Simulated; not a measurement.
# CaSi2 (R-3m): phonons and vibrational spectra, part 2 of 2

Aim: the vibrations of CaSi2 (R-3m), their spectra, and whether the structure is stable.

DFT PBEsol, scalar-relativistic, plane waves, PAW.

So far: The starting structure; Bringing the structure to rest. The relaxed cell has a = 3.809, c = 15.669 Å (conventional setting).

**3. Relaxing to small forces for the phonons**

Phonons need a cell at rest on their own settings, so the relaxation is repeated with tight tolerances on forces and stress on the k mesh and occupations of the first response run.

Contents of input.yaml:

```yaml
crystal:
  lattice:
    - [1.9045169263, 1.0995733601, 5.2230506638]
    - [-1.9045169263, 1.0995733601, 5.2230506638]
    - [0.0, -2.1991467201, 5.2230506638]
  atoms:
    - { symbol: Ca, position: [0.0, 0.0, 0.0] }
    - { symbol: Si, position: [0.8022988225, 0.8022988225, 0.8022988225] }
    - { symbol: Si, position: [0.1977011775, 0.1977011775, 0.1977011775] }
kpoints:
  mp_grid: { grid: [15, 15, 15] }
hamiltonian:
  xc: pbesol
scf:
  occupations: { method: methfessel_paxton, width: 0.2 }
output:
  forces: true
  stress: true
  eigenvalues: true
relax:
  adjacent_minimum: "off"
  f_tol: 0.001
  max_steps: 60
  cell: { stress_tol: 0.01 }
```

The run is started by

```sh
dft run input.yaml --threads 4 --pin off --max-ram 14336MiB --backend cpu --events-out ev --progress --plain --runs-dir out
```

Numbers of over 12 decimals in the logs are rounded to 6 here.

Log:

```text
[...]
Crystal: 3 atoms, lattice volume = 65.627 Å³
Basis set: ecut = 420 eV, 1271 PW (Γ), FFT grids on a1−a3, a2−a3, a3, exchange–correlation on 54×54×80 points (8 copies of the dense FFT grid, shifted against one another)
Bands: 13, of which v1, the nominal top of the filled ones, is band 9 counted from 1 (8 counted from 0)
Symmetry: 12 space group operations
[...]
--- Relaxed structure (1 steps of the walk, 1 accepted, 1 SCFs on fresh bases) ---
[...]
cell:  # Å, volume = 65.6273 Å³
    - [1.904517, 1.099573, 5.223051]
    - [-1.904517, 1.099573, 5.223051]
    - [0.0, -2.199147, 5.223051]
  atoms:
    - { symbol: Ca, position: [0.0, 0.0, 0.0] }
    - { symbol: Si, position: [0.802299, 0.802299, 0.802299] }
    - { symbol: Si, position: [0.197701, 0.197701, 0.1977011775] }
[key lines of the parts left out:]
SCF converged after 6 iterations
Free energy (F): -3037.968384 eV
Fermi energy:    7.492522 eV
P = ⅓ Tr σ = -0.0033 GPa (-0.033 kbar)
```

Elapsed: 10 s, on 4 threads of Arm Neoverse V1, shared host; peak memory 0.58 GiB.

Little changed from the start: no atom moved by 0.005 Å and no cell edge by 0.1 %.

This step gave:

- pressure: -0.003267 GPa

The largest force component left is 0.27 meV/Å and the pressure is -0.003 GPa, within the tolerances set. The cell now holds 21.88 Å³/atom.

**4. Modes at Γ**

The zone centre is the only wavevector solved here; it holds the modes that light can see, as far as symmetry allows. No field response is asked, since the mesh shows no gap.

Changes to input.yaml since step 3:

```diff
@@ -16,9 +16,4 @@
 output:
-  forces: true
-  stress: true
   eigenvalues: true
-relax:
-  adjacent_minimum: "off"
-  f_tol: 0.001
-  max_steps: 60
-  cell: { stress_tol: 0.01 }
+phonons:
+  method: dfpt
```

Log:

```text
[...]
Crystal: 3 atoms, lattice volume = 65.627 Å³
Basis set: ecut = 420 eV, 1271 PW (Γ), exchange–correlation on 80×80×80 points (8 copies of the dense FFT grid, shifted against one another)
Bands: 13, of which v1, the nominal top of the filled ones, is band 9 counted from 1 (8 counted from 0)
Symmetry: 12 space group operations
k-points: 904 of 3375 (irreducible under 2 space group operations, time reversal used)
[...]
SCF iter   1: F=—  HF=-3037.968579 eV  |F-HF|=—  |Δ(HF+E_count)|=         —  Δρ=2.38e-3  dr2=3.23e-3  ethr=1.77e-3  ⟨swp⟩=6.8  Hψ=80840  notcnv=0
[...]
SCF iter   9: F=-3037.968384 eV  HF=-3037.968384 eV  |F-HF|=4.55e-13  |Δ(HF+E_count)|=  5.46e-12  S|Δr|=    0.00e0  Δρ=3.88e-8  dr2=1.56e-12  ethr=1.00e-12  ⟨swp⟩=5.4  Hψ=48433  notcnv=0
the search or the solves at the SCF's close seem to have found levels that the self-consistency loop had missed (the run counts 1). By its estimate they hold under 1e-12 electrons; where the run keeps them, the occupations were computed again with them
SCF 1 converged in 9 iterations: F = -3037.968384 eV  dr2 = 1.56e-12
[...]
DFPT response loops at Γ: preconditioner auto → Kerker (q_TF=auto, 2.199 Å⁻¹) (partly filled bands, converged f_vac=0.000); β = 1.00, the filter's whole step (`scf.mixing.beta` (0.50) is not read by the response loops under this deck's `scf.mixing.preconditioner`; to damp them name `kerker` or `kerker_dos`, under which they read `scf.mixing.beta`, and type it under 1.00, their step now; both keys bind the ground state too); Broyden in place of MSR1
SCF converged after 9 iterations
[...]
Free energy (F): -3037.968384 eV
[...]
Internal energy: -3037.968491 eV  (E = F + TS)
E sigma→0 (E₀):  -3037.968410 eV
Entropy (-TS):   0.000107 eV (0.036 meV/atom)
Fermi energy:    7.492522 eV
[...]
--- Band table (eV; the first three rows and the last of 904) ---
  k-point 0: bands = [... 5 lower, 3.2174, 5.0537, 6.5444, 6.5444, 9.5782, 10.4682, 10.4682, 10.4769]
  k-point 1: bands = [... 5 lower, 3.2084, 5.1329, 6.1529, 6.4445, 9.8469, 10.2518, 10.2703, 10.5364]
  k-point 2: bands = [... 5 lower, 3.1682, 5.3086, 5.3983, 6.1930, 9.6431, 10.0095, 10.2715, 11.0873]
  k-point 903: bands = [... 5 lower, 1.6037, 6.3010, 6.7632, 8.1840, 8.6527, 9.3319, 9.3382, 10.6531]
--- Phonons (Γ-DFPT): 4 representative perturbations + reference, on 904 of 3375 k-points (Σ response iterations 12) ---
  k mesh reduced under 2 symmetry operations, with k and −k counted as one. Each operation leaves every solved perturbation unchanged. A smaller set is not used because it would not reduce the number of displacements times k-points to solve
  ASR residual: 3.651e-5 → 0.000e0 eV/Å²; symmetrization residual: 5.516e-6 eV/Å²
  ASR residual per site (eV/Å²): 3.65e-5 1.25e-5 1.25e-5
  Γ frequencies (cm⁻¹): 0.00 0.00 0.00 170.22 170.22 267.30 367.02 419.83 419.83
  non-analytic LO–TO correction: not included (Born effective charges unavailable; polar crystals: no LO–TO splitting at Γ)
```

Run time: 1.9 min. Hardware: 4 threads; peak memory 2.5 GiB; 7.1 min of CPU time.

This step gave:

| Quantity | Value |
| --- | --- |
| sum-rule residual before enforcement | 3.65e-5 eV/Å² |
| point group | -3m |
| highest optical mode at the zone centre (no LO-TO term) | 419.8 cm⁻¹ |
| lowest optical zone-centre mode | 170.2 cm⁻¹ |

Patterns of degenerate modes are one choice out of their space. Modes at Γ, with each element's share of the kinetic energy:

| mode | frequency (cm⁻¹) | symmetry | Ca % | Si % |
| --- | --- | --- | --- | --- |
| 1 | 0.0 | acoustic | 42 | 58 |
| 2 | 0.0 | acoustic | 42 | 58 |
| 3 | 0.0 | acoustic | 42 | 58 |
| 4 | 170.2 | Eu | 58 | 42 |
| 5 | 170.2 | Eu | 58 | 42 |
| 6 | 267.3 | A2u | 58 | 42 |
| 7 | 367.0 | A1g | 0 | 100 |
| 8 | 419.8 | Eg | 0 | 100 |
| 9 | 419.8 | Eg | 0 | 100 |

Displacements in mode 4 (170.2 cm⁻¹), the largest set to 1:
```
Ca1  0.00  1.00  0.00
Si2  0.00 -0.71  0.00
Si3  0.00 -0.71  0.00
```

Displacements in mode 6 (267.3 cm⁻¹), the largest set to 1:
```
Ca1  0.00  0.00  1.00
Si2  0.00  0.00 -0.71
Si3  0.00  0.00 -0.71
```

Before it was imposed, the acoustic sum rule was missed by 3.7e-5 eV/Å². Small misses are needed for a sound result but don't prove that mesh and cutoff are converged. The lowest optical mode is real, 170 cm⁻¹.

**5. What came out**

```yaml
space_group_after_relaxation_within_0p01_a: R-3m
volume_per_atom: 21.9 Å³
electronic_character: no gap on this mesh
highest_optical_mode_at_the_zone_centre_no_lo_to_term: 420 cm⁻¹
lowest_optical_zone_centre_mode: 170 cm⁻¹
imaginary_modes_at_gamma_the_only_wavevector_solved: none
```

What this shows: The structure is stable against zone-centre distortions, since no mode there is imaginary; other wavevectors were not solved, so zone-boundary instabilities are untested. The optical modes at Γ span 170 to 420 cm⁻¹. No dispersion was computed. The highest mode in this list at Γ, 419.8 cm⁻¹, is mostly motion of Si (100 % of the kinetic energy). With no gap, or one that is small against the smearing, the frequencies hang on the k mesh and the smearing, most of all near Kohn anomalies. These are harmonic frequencies at zero temperature: anharmonic shifts, linewidths and thermal expansion are left out.

[Logs are printed without paths, hosts, clocks, repeated set-up lines and the standing remarks that a program may print on its own settings, such as how far it seeks lower states.]

[Hosts, paths, dates, database ids (printed as entryN), source tags and the programs' standing remarks are cut or masked in the printed files.]
